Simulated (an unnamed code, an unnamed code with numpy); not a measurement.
# Ta2O5: deformation potentials from strained cells, part 2 of 2

Aim: how do the band edges of Ta2O5 move and split under small strains? The cell was relaxed beforehand at this level; its volume lies 0.6 % under that of the starting entry.

unnamed code; DFT PBEsol, scalar-relativistic, plane waves, PAW; PAW set soft_1.

So far. Step 5 (Strained cell: uniform, -0.5 %): The pressure is 3.60 GPa.

## (9) Strained cell: along y, -0.5 %

The same strain reversed: the difference of the two runs gives the linear term.

The cell differs from the one that the last finished run ended in (b 3.878 → 3.839 Å).

Input file input.yaml:

```yaml
crystal:
  lattice:
    - [3.8393234551, 0.0, -0.0290393783]
    - [0.0, 3.8394063751, 0.0]
    - [-1.8673111879, 0.0, 6.5153369566]
  atoms:
    - { symbol: Ta, position: [0.6462168333, 0.0, 0.7922599059] }
    - { symbol: Ta, position: [0.3537831667, 0.0, 0.2077400941] }
    - { symbol: O, position: [0.6501029862, 0.5, 0.7993284918] }
    - { symbol: O, position: [0.3498970138, 0.5, 0.2006715082] }
    - { symbol: O, position: [0.1852484479, 0.0, 0.8702278327] }
    - { symbol: O, position: [0.8147515521, 0.0, 0.1297721673] }
    - { symbol: O, position: [0.5, 0.0, 0.5] }
kpoints:
  mp_grid: { grid: [6, 6, 4] }
hamiltonian:
  xc: pbesol
  pseudopotentials: { kind: paw, paw: { folder: soft_1 }, xc_functional: pbe }
scf:
  occupations: { method: gaussian, width: 0.01 }
  n_extra_bands: 8
output:
  forces: true
  stress: true
  eigenvalues: true
  eigenstates:
    kpoints: [[0.0, 0.0, 0.5], [-0.23216518, 0.0, -0.383786392], [0.5, 0.5, 0.5]]
  write_potential: true
  volumetric_format: npy
basis:
  ecutwfc: 600.0
relax:
  adjacent_minimum: "off"
  f_tol: 0.002
  max_steps: 30
```

Run with:

```
$ dft run input.yaml --threads 8 --pin off --max-ram 16384MiB --backend cpu --events-out ev --progress --plain --runs-dir out
```

Numbers of over 12 decimals in the logs are rounded to 6 here.

The program printed:

```text
[...]
Crystal: 7 atoms, lattice volume = 95.833 Å³
Basis set: ecut = 600 eV, 3213 PW (Γ), exchange–correlation on 64×64×120 points (8 copies of the dense FFT grid, shifted against one another)
Bands: 36, of which v1, the nominal top of the filled ones, is band 28 counted from 1 (27 counted from 0)
Symmetry: 4 space group operations
[...]
F+E_penalty+E_count = -22426.48699397 eV   max|allowed force component| = 1.834e-3 eV/Å
  atoms:
    - { symbol: Ta, position: [0.646216, 0, 0.792288] }
    - { symbol: Ta, position: [0.353784, 0, 0.207712] }
    - { symbol: O, position: [0.650831, 0.500000, 0.800671] }
    - { symbol: O, position: [0.349169, 0.500000, 0.199329] }
    - { symbol: O, position: [0.185105, 0, 0.869964] }
    - { symbol: O, position: [0.814895, 0, 0.130036] }
    - { symbol: O, position: [0.500000, 0, 0.5] }
[key lines of the parts left out:]
SCF converged after 2 iterations
Free energy (F): -22426.486994 eV
Fermi energy:    8.119369 eV
P = ⅓ Tr σ = 1.3712 GPa (13.712 kbar)
```

Wall time 14 s (8 threads of Arm Neoverse V1, shared host); peak memory 0.73 GiB.

From the run's Fermi level; bands 1 to 28 are filled. Levels at the listed points:

```csv
k1,k2,k3,band 26 (eV),band 27 (eV),band 28 (eV),band 29 (eV),band 30 (eV),band 31 (eV)
0,0,0.5,-2.005,-1.909,-1.814,1.095,1.603,1.685
-0.2322,0,-0.3838,-2.019,-2.009,-1.914,1.249,2.293,2.299
0.5,0.5,0.5,-1.769,-1.201,-1.095,2.188,3.989,4.607
```

## (10) Strained cell: along z, +0.5 %

A stretch along z gives the potentials and stresses for that axis.

The cell differs from the one that the last finished run ended in (b 3.839 → 3.859 Å, c 6.778 → 6.809 Å).

Edit input.yaml of step 9 so:

```diff
@@ -2,5 +2,5 @@
   lattice:
-    - [3.8393234551, 0.0, -0.0290393783]
-    - [0.0, 3.8394063751, 0.0]
-    - [-1.8673111879, 0.0, 6.5153369566]
+    - [3.8393234551, 0.0, -0.0291845752]
+    - [0.0, 3.8586998745, 0.0]
+    - [-1.8673111879, 0.0, 6.5479136414]
   atoms:
```

The program printed:

```text
[...]
Crystal: 7 atoms, lattice volume = 96.796 Å³
Basis set: ecut = 600 eV, 3243 PW (Γ), exchange–correlation on 64×64×120 points (8 copies of the dense FFT grid, shifted against one another)
Bands: 36, of which v1, the nominal top of the filled ones, is band 28 counted from 1 (27 counted from 0)
Symmetry: 4 space group operations
[...]
atoms:
    - { symbol: Ta, position: [0.645891, -2.224547879897232e-19, 0.791668] }
    - { symbol: Ta, position: [0.354109, 2.224547879897232e-19, 0.208332] }
    - { symbol: O, position: [0.649652, 0.500000, 0.798625] }
    - { symbol: O, position: [0.350348, 0.500000, 0.201375] }
    - { symbol: O, position: [0.185538, 2.4052214136419107e-19, 0.870867] }
    - { symbol: O, position: [0.814462, -2.405221413641911e-19, 0.129133] }
    - { symbol: O, position: [0.500000, 0, 0.500000] }
[key lines of the parts left out:]
SCF converged after 5 iterations
Free energy (F): -22426.489618 eV
Fermi energy:    7.983865 eV
P = ⅓ Tr σ = -1.0490 GPa (-10.490 kbar)
```

Run time: 12 s. Hardware: 8 threads; peak memory 0.74 GiB; 93 s of CPU time.

From the run's Fermi level; bands 1 to 28 are filled. Levels at the listed points:

| k1 | k2 | k3 | band 26 (eV) | band 27 (eV) | band 28 (eV) | band 29 (eV) | band 30 (eV) | band 31 (eV) |
| --- | --- | --- | --- | --- | --- | --- | --- | --- |
| 0 | 0 | 0.5 | -1.976 | -1.887 | -1.855 | 1.09 | 1.577 | 1.676 |
| -0.2322 | 0 | -0.3838 | -2.048 | -1.977 | -1.886 | 1.216 | 2.269 | 2.272 |
| 0.5 | 0.5 | 0.5 | -1.736 | -1.201 | -1.09 | 2.117 | 3.914 | 4.524 |

## (11) Strained cell: along z, -0.5 %

The opposite sign, so that central differences cancel the even orders.

The cell differs from the one that the last finished run ended in (c 6.809 → 6.746 Å).

Edit input.yaml of step 10 so:

```diff
@@ -2,5 +2,5 @@
   lattice:
-    - [3.8393234551, 0.0, -0.0291845752]
+    - [3.8393234551, 0.0, -0.0288941814]
     - [0.0, 3.8586998745, 0.0]
-    - [-1.8673111879, 0.0, 6.5479136414]
+    - [-1.8673111879, 0.0, 6.4827602718]
   atoms:
```

The program printed:

```text
[...]
Crystal: 7 atoms, lattice volume = 95.833 Å³
Basis set: ecut = 600 eV, 3213 PW (Γ), exchange–correlation on 64×64×108 points (8 copies of the dense FFT grid, shifted against one another)
Bands: 36, of which v1, the nominal top of the filled ones, is band 28 counted from 1 (27 counted from 0)
Symmetry: 4 space group operations
[...]
atoms:
    - { symbol: Ta, position: [0.646562, -3.366683795421354e-19, 0.792863] }
    - { symbol: Ta, position: [0.353438, 3.366683795421354e-19, 0.207137] }
    - { symbol: O, position: [0.650508, 0.500000, 0.800080] }
    - { symbol: O, position: [0.349492, 0.500000, 0.199920] }
    - { symbol: O, position: [0.184945, 3.798044986088904e-19, 0.869548] }
    - { symbol: O, position: [0.815055, -3.7980449860889036e-19, 0.130452] }
    - { symbol: O, position: [0.5, 0, 0.500000] }
[key lines of the parts left out:]
SCF converged after 5 iterations
Free energy (F): -22426.489564 eV
Fermi energy:    8.101598 eV
P = ⅓ Tr σ = 1.0806 GPa (10.806 kbar)
```

It took 9.9 s on 8 threads; peak memory 0.73 GiB; 74 s of CPU time.

From the run's Fermi level; bands 1 to 28 are filled. Levels at the listed points:

| k1 | k2 | k3 | band 26 (eV) | band 27 (eV) | band 28 (eV) | band 29 (eV) | band 30 (eV) | band 31 (eV) |
| --- | --- | --- | --- | --- | --- | --- | --- | --- |
| 0 | 0 | 0.5 | -1.964 | -1.844 | -1.827 | 1.082 | 1.614 | 1.687 |
| -0.2322 | 0 | -0.3838 | -2.019 | -1.943 | -1.849 | 1.247 | 2.289 | 2.313 |
| 0.5 | 0.5 | 0.5 | -1.719 | -1.193 | -1.082 | 2.215 | 4.029 | 4.556 |

## (12) Deformation potentials

Levels of different cells share no zero. Differences between bands need none; single edges are taken against the potential at the nuclei and a deep semicore band.

This step: DFT PBEsol, scalar-relativistic, plane waves, PAW; PAW set soft_1 (unnamed code with numpy post-processing).

Numbers from this step:

```
modulus for uniform scaling (Voigt)     : 232.3 GPa
conduction volume potential             : 3.507 eV, from the deepest semicore band
valence volume potential                : 5.533 eV, from the deepest semicore band
longitudinal constants                  : 377.5, 728.7, 393.9 GPa, along x, y and z of the run's Cartesian frame, ions relaxed
effective acoustic potentials           : 3.96, 5.68 eV, electrons and holes, as the scattering model takes them: the volume part, with a shear part where a uniaxial potential or b and d were obtained; below cubic symmetry the r.m.s. over the strain directions that were run, each counted once
volume deformation potential of the gap : -2.026 eV, dE_gap/dlnV
```

Central differences at +-0.005; hydro per unit volume strain; mean over a degenerate set; potential at the nuclei: smooth potential under a Gaussian of 0.2 Å, mean over atoms; neither reference gives absolute potentials. Deformation, by row:

```
strain        band          point  kx (Å⁻¹)  ky (Å⁻¹)  kz (Å⁻¹)  dE/d(strain), from the electrostatic potential at the nuclei (eV)  the same from the deepest semicore band (eV)  lowest branch less the mean (eV)  highest branch less the mean (eV)
 hydro  conduction              B    -0.004         0    -0.483                                                              0.204                                         3.507                                 -                                  -
 hydro  conduction  (0.23,0,0.38)    -0.384         0     -0.48                                                             -0.477                                         2.826                                 -                                  -
 hydro     valence              E    -0.816    -0.814     0.248                                                               2.23                                         5.533                                 -                                  -
    xx  conduction              B    -0.004         0    -0.483                                                             -2.098                                         1.258                                 -                                  -
    xx  conduction  (0.23,0,0.38)    -0.384         0     -0.48                                                              1.075                                         4.432                                 -                                  -
    xx     valence              E    -0.816    -0.814     0.248                                                              1.678                                         5.035                                 -                                  -
    yy  conduction              B    -0.004         0    -0.483                                                             -0.244                                         3.464                                 -                                  -
    yy  conduction  (0.23,0,0.38)    -0.384         0     -0.48                                                             -1.664                                         2.044                                 -                                  -
    yy     valence              E    -0.816    -0.814     0.248                                                               3.63                                         7.338                                 -                                  -
    zz  conduction              B    -0.004         0    -0.483                                                              2.922                                         5.785                                 -                                  -
    zz  conduction  (0.23,0,0.38)    -0.384         0     -0.48                                                             -0.888                                         1.975                                 -                                  -
    zz     valence              E    -0.816    -0.814     0.248                                                               1.34                                         4.203                                 -                                  -
```

One per cent more volume, by uniform scaling, moves the gap of 2.17 eV by -20 meV.

## (13) Outcome

| Item | Value |
| --- | --- |
| modulus for uniform scaling (Voigt) | 232.3 GPa |
| conduction volume potential | 3.507 eV, from the deepest semicore band |
| valence volume potential | 5.533 eV, from the deepest semicore band |
| longitudinal constants | 377.5, 728.7, 393.9 GPa, along x, y and z of the run's Cartesian frame, ions relaxed |
| effective acoustic potentials | 3.96, 5.68 eV, electrons and holes, as the scattering model takes them: the volume part, with a shear part where a uniaxial potential or b and d were obtained; below cubic symmetry the r.m.s. over the strain directions that were run, each counted once |
| volume deformation potential of the gap | -2.026 eV, dE_gap/dlnV |

The gap changes by -2.03 eV per unit of uniform volume strain; no pressure coefficient is given, since the simple scheme used here fails for monoclinic and triclinic cells, for very soft cells and where levels near the edge can cross. Uniform shrinking of the cell opens the gap. Differences between bands need no reference. Shifts of a single edge depend on the reference, and neither one used here is absolute. Spin–orbit coupling is left out, which can shift and split bands of the heavier elements. A zone-centre mode is imaginary: this structure is unstable and would distort. The PAW files were made for PBE, whichever functional acts on the valence electrons. The relaxation ended in space group Cmmm.

[Launcher and loader lines and one remark on files are left out of these logs.]

[Logs are printed without paths, hosts, clocks, repeated set-up lines and the standing remarks that a program may print on its own settings, such as how far it seeks lower states.]

[Hosts, paths, dates, database ids (printed as entryN), source tags and the programs' standing remarks are cut or masked in the printed files.]
